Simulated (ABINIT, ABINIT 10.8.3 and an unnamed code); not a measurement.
**Do two plane-wave codes agree on PNO (P3_2)?**

Wanted: a cross-check of GW on PNO (P3_2) between programs and kinds of potentials.

Method: LDA and many-body steps on it, plane waves, in ABINIT 10.8.3 and the unnamed code.

## (1) Set-up

The structure is trigonal, space group P3_2 (No. 145). The conventional cell has a = 4.784 Å, b = 4.784 Å, c = 5.281 Å, α = 90.00°, β = 90.00°, γ = 120.00°. P has 2 N at 1.57 Å and 2 O at 1.60 to 1.62 Å nearest. Nearest to N lie 2 P at 1.57 Å. Nearest to O lie 2 P at 1.60 to 1.62 Å. Farther neighbours and most contacts between anions are not listed.

The cell and positions are those that the Materials Project relaxed with its own functionals (PBE, PBE+U or r2SCAN), kept fixed.

## (2) Empty states on the mesh, 3×3×2 mesh, 212 bands

This step: ABINIT 10.8.3; DFT, LDA, plane waves, norm-conserving pseudopotentials.

The sums over transitions need many empty states on a uniform mesh; this step solves for them.

run.abi

```
acell 3*1.0 Angstrom
rprim 
  4.783611555019 -0.000000000004 0.000000000000
  -2.391805777506 4.142729128486 0.000000000000
  0.000000000000 0.000000000000 5.281207000000
ntypat 3
znucl 15 7 8
natom 9
typat 1 1 1 2 2 2 3 3 3
xred 
  0.985906000000 0.461916000000 0.328176000000
  0.538084000000 0.523990000000 0.994842666667
  0.476010000000 0.014094000000 0.661509333333
  0.388331000000 0.260582000000 0.782152000000
  0.872251000000 0.611669000000 0.115485333333
  0.739418000000 0.127749000000 0.448818666667
  0.146478000000 0.720287000000 0.556338000000
  0.279713000000 0.426191000000 0.223004666667
  0.573809000000 0.853522000000 0.889671333333
pp_dirpath "pseudos"
pseudos "P.upf, N.upf, O.upf"
ecut 36
ngkpt 3 3 2
nshiftk 1
shiftk 0 0 0
kptopt 1
chksymbreak 0
iscf -2
irdden 1
istwfk *1
nband 212
nbdbuf 18
tolwfr 1e-09
nstep 60
prtvol 0
indata_prefix "in"
outdata_prefix "out"
tmpdata_prefix "tmp"
```

On the command line:

```bash
OMP_NUM_THREADS=1 mpirun -n 4 abinit run.abi > log
```

Numbers of over 12 decimals in the logs are rounded to 6 here.

The log of the run:

```text
.Version 10.8.3 of ABINIT. v10.8.2 released Aug 2026.

 Symmetries : space group P3_2 (#145); Bravais hP (primitive hexag.)
[... echo of the input left out ...]
== DATASET  1 ==================================================================
-   mpi_nproc: 4, omp_nthreads: 1 (-1 if OMP is not activated)

--- !DatasetInfo
iteration_state: {dtset: 1, }
dimensions: {natom: 9, nkpt: 6, mband: 212, nsppol: 1, nspinor: 1, nspden: 1, mpw: 7302, }
cutoff_energies: {ecut:  36.0, pawecutdg:  -1.0, }
[...]
2.74421    2.77311    2.78103    2.78103    2.78535    2.79586    2.79586    2.83437
   2.83437    2.83506    2.84991    2.86533    2.86533    2.89311    2.89678    2.89679
   2.91616    2.91631    2.94437    2.95521
 prteigrs : prtvol=0 or 1, do not print more k-points.

== END DATASET(S) ==============================================================
================================================================================

 -outvars: echo values of variables after computation  --------
            nband         212
             nkpt           6
          spgroup         145
 [... the other variables as echoed above ...]

 Calculation completed.
```

It took 2.2 min on 4 MPI ranks of Intel Xeon Platinum 8559C (Emerald Rapids), shared host; peak memory 0.51 GiB.

This step gave:

| Property | Result |
| --- | --- |
| gap | 5.226 eV |
| k of the valence top | 0.3333, 0.3333, 0 |
| k of the conduction bottom | 0, 0, 0 |
| least direct gap | 5.422 eV |
| k points computed | 6 |
| lowest point of the top converged band, above the valence top | 71.4917 eV |

On this mesh the gap is 5.226 eV.

The density comes from a self-consistent run that is not shown.

## (3) Screening, 3×3×2 mesh, 93 bands, screening to 114.3 eV

The RPA dielectric matrix is built and inverted for each q.

This step: RPA screening on LDA, plane waves, norm-conserving pseudopotentials.

run.abi: that of step 2 with these lines changed.

```diff
@@ -27,10 +27,11 @@
 chksymbreak 0
-iscf -2
-irdden 1
 istwfk *1
-nband 212
-nbdbuf 18
-tolwfr 1e-09
-nstep 60
-prtvol 0
+occopt 1
+irdwfk 1
+optdriver 3
+nband 93
+ecuteps 4.2
+inclvkb 2
+awtr 1
+symchi 1
 indata_prefix "in"
```

The log of the run:

```text
.Version 10.8.3 of ABINIT. v10.8.2 released Aug 2026.

 Symmetries : space group P3_2 (#145); Bravais hP (primitive hexag.)
[... echo of the input left out ...]
== DATASET  1 ==================================================================
-   mpi_nproc: 4, omp_nthreads: 1 (-1 if OMP is not activated)

--- !DatasetInfo
iteration_state: {dtset: 1, }
dimensions: {natom: 9, nkpt: 6, mband: 93, nsppol: 1, nspinor: 1, nspden: 1, mpw: 7302, }
cutoff_energies: {ecut:  36.0, pawecutdg:  -1.0, }
electrons: {nelect:   4.80000000E+01, charge:   0.00000000E+00, occopt:   1.00000000E+00, tsmear:   1.00000000E-02, }

 SCREENING: Calculation of the susceptibility and dielectric matrices

 Based on a program developped by R.W. Godby, V. Olevano, G. Onida, and L. Reining.
 Incorporated in ABINIT by V. Olevano, G.-M. Rignanese, and M. Torrent.
.Using double precision arithmetic ; gwpc =  8

[... cell and pseudopotentials left out ...]
--------------------------------------------------------------------------------

 ==== K-mesh for the wavefunctions ====
 Number of points in the irreducible wedge :     6
[... list of points left out ...]
 Together with  3 symmetry operations and time-reversal symmetry
 yields    18 points in the full Brillouin Zone.

 ==== Q-mesh for the screening function ====
 Number of points in the irreducible wedge :     6
[... list of points left out ...]
 Together with  3 symmetry operations and time-reversal symmetry
 yields    18 points in the full Brillouin Zone.

 setmesh: FFT mesh size selected  =    36x   36x   45
          total number of points  =        58320

 vcoul_init : cutoff-mode = AUXILIARY_FUNCTION
 q-points for optical limit:   1
     1)      0.000010    0.000020    0.000030

- screening: taking advantage of time-reversal symmetry
- Maximum band index for partially occupied states nbvw = 24
- Remaining bands to be divided among processors   nbcw = 69
- Number of bands treated by each node ~17

 Number of electrons calculated from density =   48.0000; Expected =   48.0000
 average of density, n =  0.067962
 r_s =    1.5201
 omega_plasma =   25.1472 [eV]

 calculating chi0 at frequencies [eV] :
  1    0.000000E+00    0.000000E+00
  2    0.000000E+00    2.514723E+01

--------------------------------------------------------------------------------
  q-point number  1        q = ( 0.000000, 0.000000, 0.000000) [r.l.u.]
--------------------------------------------------------------------------------
[... chi0 elements left out ...]
 For q-point:  0.000010 0.000020 0.000030
  dielectric constant =   3.3076
  dielectric constant without local fields =   3.6526

  Average fulfillment of the sum rule on Im[epsilon] for q-point    1 :     46.20  [%]
[... wings left out ...]
  q-point number  2        q = ( 0.333333, 0.000000, 0.000000) [r.l.u.]
--------------------------------------------------------------------------------
[... chi0 elements left out ...]
  Average fulfillment of the sum rule on Im[epsilon] for q-point    2 :     55.98  [%]

 [... 4 further q-points ...]
```

Wall time 51 s (4 MPI ranks); peak memory 1.6 GiB; 3.4 min of CPU time.

This step gave:

* ε∞ with local fields, on this mesh, along the program's q direction: 3.308
* the same without local fields: 3.653
* plasma frequency: 25.15 eV
* plane waves in the screening matrix: 303

Local fields lower ε∞ by 9 %. On a Γ-centred mesh this coarse the value itself is usually too large, while a short band sum pulls it down.

## (4) ABINIT, norm-conserving, Godby-Needs plasmon pole

The self-energy is evaluated for the states that the input lists, and the levels follow from it, in one-shot runs by the linearised quasiparticle equation.

This step: G0W0 on LDA, plane waves, norm-conserving pseudopotentials.

run.abi: that of step 3 with these lines changed.

```diff
@@ -30,8 +30,19 @@
 irdwfk 1
-optdriver 3
+optdriver 4
 nband 93
+gwcalctyp 0
+ecutsigx 36
+symsigma 1
+nkptgw 3
+kptgw 
+  0.3333333333 0.3333333333 0.0000000000
+  0.0000000000 0.0000000000 0.0000000000
+  0.3333333333 0.0000000000 0.0000000000
+bdgw 
+  23 26
+  23 27
+  23 26
 ecuteps 4.2
-inclvkb 2
-awtr 1
-symchi 1
+irdscr 1
+ppmodel 1
 indata_prefix "in"
```

The log of the run:

```text
.Version 10.8.3 of ABINIT. v10.8.2 released Aug 2026.

 Symmetries : space group P3_2 (#145); Bravais hP (primitive hexag.)
[... echo of the input left out ...]
== DATASET  1 ==================================================================
-   mpi_nproc: 4, omp_nthreads: 1 (-1 if OMP is not activated)

--- !DatasetInfo
iteration_state: {dtset: 1, }
dimensions: {natom: 9, nkpt: 6, mband: 93, nsppol: 1, nspinor: 1, nspden: 1, mpw: 7302, }
cutoff_energies: {ecut:  36.0, pawecutdg:  -1.0, }
electrons: {nelect:   4.80000000E+01, charge:   0.00000000E+00, occopt:   1.00000000E+00, tsmear:   1.00000000E-02, }

 SIGMA: Calculation of the GW corrections

 Based on a program developped by R.W. Godby, V. Olevano, G. Onida, and L. Reining.
 Incorporated in ABINIT by V. Olevano, G.-M. Rignanese, and M. Torrent.
.Using double precision arithmetic ; gwpc =  8

[... cell and pseudopotentials left out ...]
--------------------------------------------------------------------------------

 ==== K-mesh for the wavefunctions ====
 Number of points in the irreducible wedge :     6
[... list of points left out ...]
 Together with  3 symmetry operations and time-reversal symmetry
 yields    18 points in the full Brillouin Zone.

 ==== Q-mesh for screening function ====
 Number of points in the irreducible wedge :     6
[... list of points left out ...]
 Together with  3 symmetry operations and time-reversal symmetry
 yields    18 points in the full Brillouin Zone.

 vcoul_init : cutoff-mode = AUXILIARY_FUNCTION
 q-points for optical limit:   1
     1)      0.000010    0.000020    0.000030
 setmesh: FFT mesh size selected  =    45x   45x   54
          total number of points  =       109350

 Number of electrons calculated from density =   48.0000; Expected =   48.0000
 average of density, n =  0.067962
 r_s =    1.5201
 omega_plasma =   25.1472 [eV]

 === KS Band Gaps ===
  >>>> For spin  1
   Minimum direct gap =   5.4221 [eV], located at k-point      :   0.3333  0.0000  0.0000
   Fundamental gap    =   5.2258 [eV], Top of valence bands at :   0.3333  0.3333  0.0000
                                       Bottom of conduction at :   0.0000  0.0000  0.0000
 SIGMA fundamental parameters:
 PLASMON POLE MODEL  1
 number of plane-waves for SigmaX                 7275
 number of plane-waves for SigmaC and W            303
 number of plane-waves for wavefunctions          7275
 number of bands                                    93
 number of independent spin polarizations            1
 number of spinorial components                      1
 number of k-points in IBZ                           6
 number of q-points in IBZ                           6
 number of symmetry operations                       3
 number of k-points in BZ                           18
 number of q-points in BZ                           18
 number of frequencies for dSigma/dE                 9
 frequency step for dSigma/dE [eV]                0.25
 number of omega for Sigma on real axis              0
 max omega for Sigma on real axis  [eV]           0.00
 zcut for avoiding poles [eV]                     0.10

 EPSILON^-1 parameters (SCR file):
 dimension of the eps^-1 matrix on file            303
 dimension of the eps^-1 matrix used               303
 number of plane-waves for wavefunctions          7275
 number of bands                                    93
 number of q-points in IBZ                           6
 number of frequencies                               2
 number of real frequencies                          1
 number of imag frequencies                          1

 matrix elements of self-energy operator (all in [eV])

 Perturbative Calculation

--- !SelfEnergy_ee
iteration_state: {dtset: 1, }
kpoint     : [   0.333,    0.333,    0.000, ]
spin       : 1
KS_gap     :    6.251
QP_gap     :    8.671
Delta_QP_KS:    2.420
data: !SigmaeeData |
     Band     E0 <VxcDFT>   SigX SigC(E0)      Z dSigC/dE  Sig(E)    E-E0       E
       23   2.668 -17.324 -21.628   3.764   0.808  -0.237 -17.760  -0.436   2.232
       24   2.713 -16.940 -21.057   3.598   0.808  -0.237 -17.359  -0.419   2.293
       25   8.964 -14.766  -8.774  -3.577   0.829  -0.207 -12.765   2.001  10.965
       26   9.203 -13.874  -7.996  -3.581   0.830  -0.205 -11.969   1.906  11.108

--- !SelfEnergy_ee
iteration_state: {dtset: 1, }
kpoint     : [   0.000,    0.000,    0.000, ]
spin       : 1
KS_gap     :    5.716
QP_gap     :    8.044
Delta_QP_KS:    2.328
data: !SigmaeeData |
     Band     E0 <VxcDFT>   SigX SigC(E0)      Z dSigC/dE  Sig(E)    E-E0       E
       23   2.223 -16.495 -20.751   3.623   0.809  -0.235 -17.007  -0.513   1.710
       24   2.223 -16.495 -20.751   3.623   0.809  -0.235 -17.007  -0.513   1.710
[...]
--- !SelfEnergy_ee
iteration_state: {dtset: 1, }
kpoint     : [   0.333,    0.000,    0.000, ]
spin       : 1
KS_gap     :    5.422
QP_gap     :    7.737
Delta_QP_KS:    2.315
data: !SigmaeeData |
     Band     E0 <VxcDFT>   SigX SigC(E0)      Z dSigC/dE  Sig(E)    E-E0       E
[...]
24   2.692 -17.080 -21.272   3.659   0.808  -0.237 -17.511  -0.432   2.260
       25   8.114 -14.339  -8.560  -3.514   0.832  -0.202 -12.455   1.883   9.997
       26   8.586 -13.264  -7.556  -3.530   0.836  -0.196 -11.443   1.821  10.407

== END DATASET(S) ==============================================================
================================================================================

 -outvars: echo values of variables after computation  --------
           etotal      0.0000000000E+00
            nband          93
             nkpt           6
          spgroup         145
 [... the other variables as echoed above ...]

 Calculation completed.
```

Wall time 17 s (4 MPI ranks); peak memory 1.1 GiB.

This step gave:

```yaml
g0w0_gap_on_the_points_computed: 7.461 eV
starting_gap_on_the_mesh: 5.226 eV
k_of_the_valence_top: 0.3333, 0.3333, 0
k_of_the_conduction_bottom: 0, 0, 0
z_at_the_valence_top: 0.808
z_at_the_conduction_bottom: 0.828
least_direct_g0w0_gap_on_the_computed_points: 7.737 eV
```

The gap on the mesh goes from 5.23 eV to 7.46 eV, a correction of +2.24 eV.

## (5) Screening, 3×3×2 mesh, 93 bands, screening to 114.3 eV

This step: RPA screening on LDA, plane waves, norm-conserving pseudopotentials.

run.abi: that of step 4 with these lines changed.

```diff
@@ -30,19 +30,14 @@
 irdwfk 1
-optdriver 4
+optdriver 3
 nband 93
-gwcalctyp 0
-ecutsigx 36
-symsigma 1
-nkptgw 3
-kptgw 
-  0.3333333333 0.3333333333 0.0000000000
-  0.0000000000 0.0000000000 0.0000000000
-  0.3333333333 0.0000000000 0.0000000000
-bdgw 
-  23 26
-  23 27
-  23 26
 ecuteps 4.2
-irdscr 1
-ppmodel 1
+inclvkb 2
+awtr 1
+symchi 1
+gwcalctyp 2
+nfreqre 16
+freqremax 40 eV
+nfreqim 8
+spmeth 1
+nomegasf 120
 indata_prefix "in"
```

The log of the run:

```text
.Version 10.8.3 of ABINIT. v10.8.2 released Aug 2026.

 Symmetries : space group P3_2 (#145); Bravais hP (primitive hexag.)
[... echo of the input left out ...]
== DATASET  1 ==================================================================
-   mpi_nproc: 4, omp_nthreads: 1 (-1 if OMP is not activated)

--- !DatasetInfo
iteration_state: {dtset: 1, }
dimensions: {natom: 9, nkpt: 6, mband: 93, nsppol: 1, nspinor: 1, nspden: 1, mpw: 7302, }
cutoff_energies: {ecut:  36.0, pawecutdg:  -1.0, }
electrons: {nelect:   4.80000000E+01, charge:   0.00000000E+00, occopt:   1.00000000E+00, tsmear:   1.00000000E-02, }

 SCREENING: Calculation of the susceptibility and dielectric matrices

 Based on a program developped by R.W. Godby, V. Olevano, G. Onida, and L. Reining.
 Incorporated in ABINIT by V. Olevano, G.-M. Rignanese, and M. Torrent.
.Using double precision arithmetic ; gwpc =  8

[... cell and pseudopotentials left out ...]
--------------------------------------------------------------------------------

 ==== K-mesh for the wavefunctions ====
 Number of points in the irreducible wedge :     6
[... list of points left out ...]
 Together with  3 symmetry operations and time-reversal symmetry
 yields    18 points in the full Brillouin Zone.

 ==== Q-mesh for the screening function ====
 Number of points in the irreducible wedge :     6
[... list of points left out ...]
 Together with  3 symmetry operations and time-reversal symmetry
 yields    18 points in the full Brillouin Zone.

 setmesh: FFT mesh size selected  =    36x   36x   45
          total number of points  =        58320

 vcoul_init : cutoff-mode = AUXILIARY_FUNCTION
 q-points for optical limit:   1
     1)      0.000010    0.000020    0.000030

- screening: taking advantage of time-reversal symmetry
- Maximum band index for partially occupied states nbvw = 24
- Remaining bands to be divided among processors   nbcw = 69
- Number of bands treated by each node ~17

 Number of electrons calculated from density =   48.0000; Expected =   48.0000
 average of density, n =  0.067962
 r_s =    1.5201
 omega_plasma =   25.1472 [eV]

 calculating chi0 at frequencies [eV] :
  1    0.000000E+00    0.000000E+00
  2    2.666667E+00    0.000000E+00
  3    5.333333E+00    0.000000E+00
[...]
23    0.000000E+00    6.404561E+01
 24    0.000000E+00    9.017692E+01

--------------------------------------------------------------------------------
  q-point number  1        q = ( 0.000000, 0.000000, 0.000000) [r.l.u.]
--------------------------------------------------------------------------------
[... chi0 elements left out ...]
  [... further frequencies ...]

 No. of calculated frequencies >  15, stop printing
 For q-point:  0.000010 0.000020 0.000030
  dielectric constant =   3.3120
  dielectric constant without local fields =   3.6580

  Average fulfillment of the sum rule on Im[epsilon] for q-point    1 :     46.20  [%]
[... wings left out ...]
  q-point number  2        q = ( 0.333333, 0.000000, 0.000000) [r.l.u.]
--------------------------------------------------------------------------------
[... chi0 elements left out ...]
  [... further frequencies ...]

 No. of calculated frequencies >  15, stop printing
  Average fulfillment of the sum rule on Im[epsilon] for q-point    2 :     55.98  [%]

 [... 4 further q-points ...]
```

The job ended after 69 s (4 MPI ranks; peak memory 2 GiB).

This step gave:

```
ε∞ with local fields, on this mesh, along the program's q direction : 3.312
the same without local fields                                       : 3.658
plasma frequency                                                    : 25.15 eV
plane waves in the screening matrix                                 : 303
```

(Part 1 of 3 ends here.)

[Paths, hosts, dates, memory and timing lines, banners, echoed tables and standing remarks are left out of the program output.]

[Logs are printed without paths, hosts, clocks, repeated set-up lines and the standing remarks that a program may print on its own settings, such as how far it seeks lower states.]

[Runs of the session that timed out or met a known fault of the program may be left out.]

[Hosts, paths, dates, database ids (printed as entryN), source tags and the programs' standing remarks are cut or masked in the printed files.]

[G0W0 gaps are taken among the corrected bands and points alone; a level outside them can change the order at an edge.]

[Where the unnamed code stands beside ABINIT at settings called matched, ABINIT's density can come from a denser mesh and the files from another edition; pairs whose starting gaps differed by over 0.03 eV were left out, so agreement reads better than it is.]
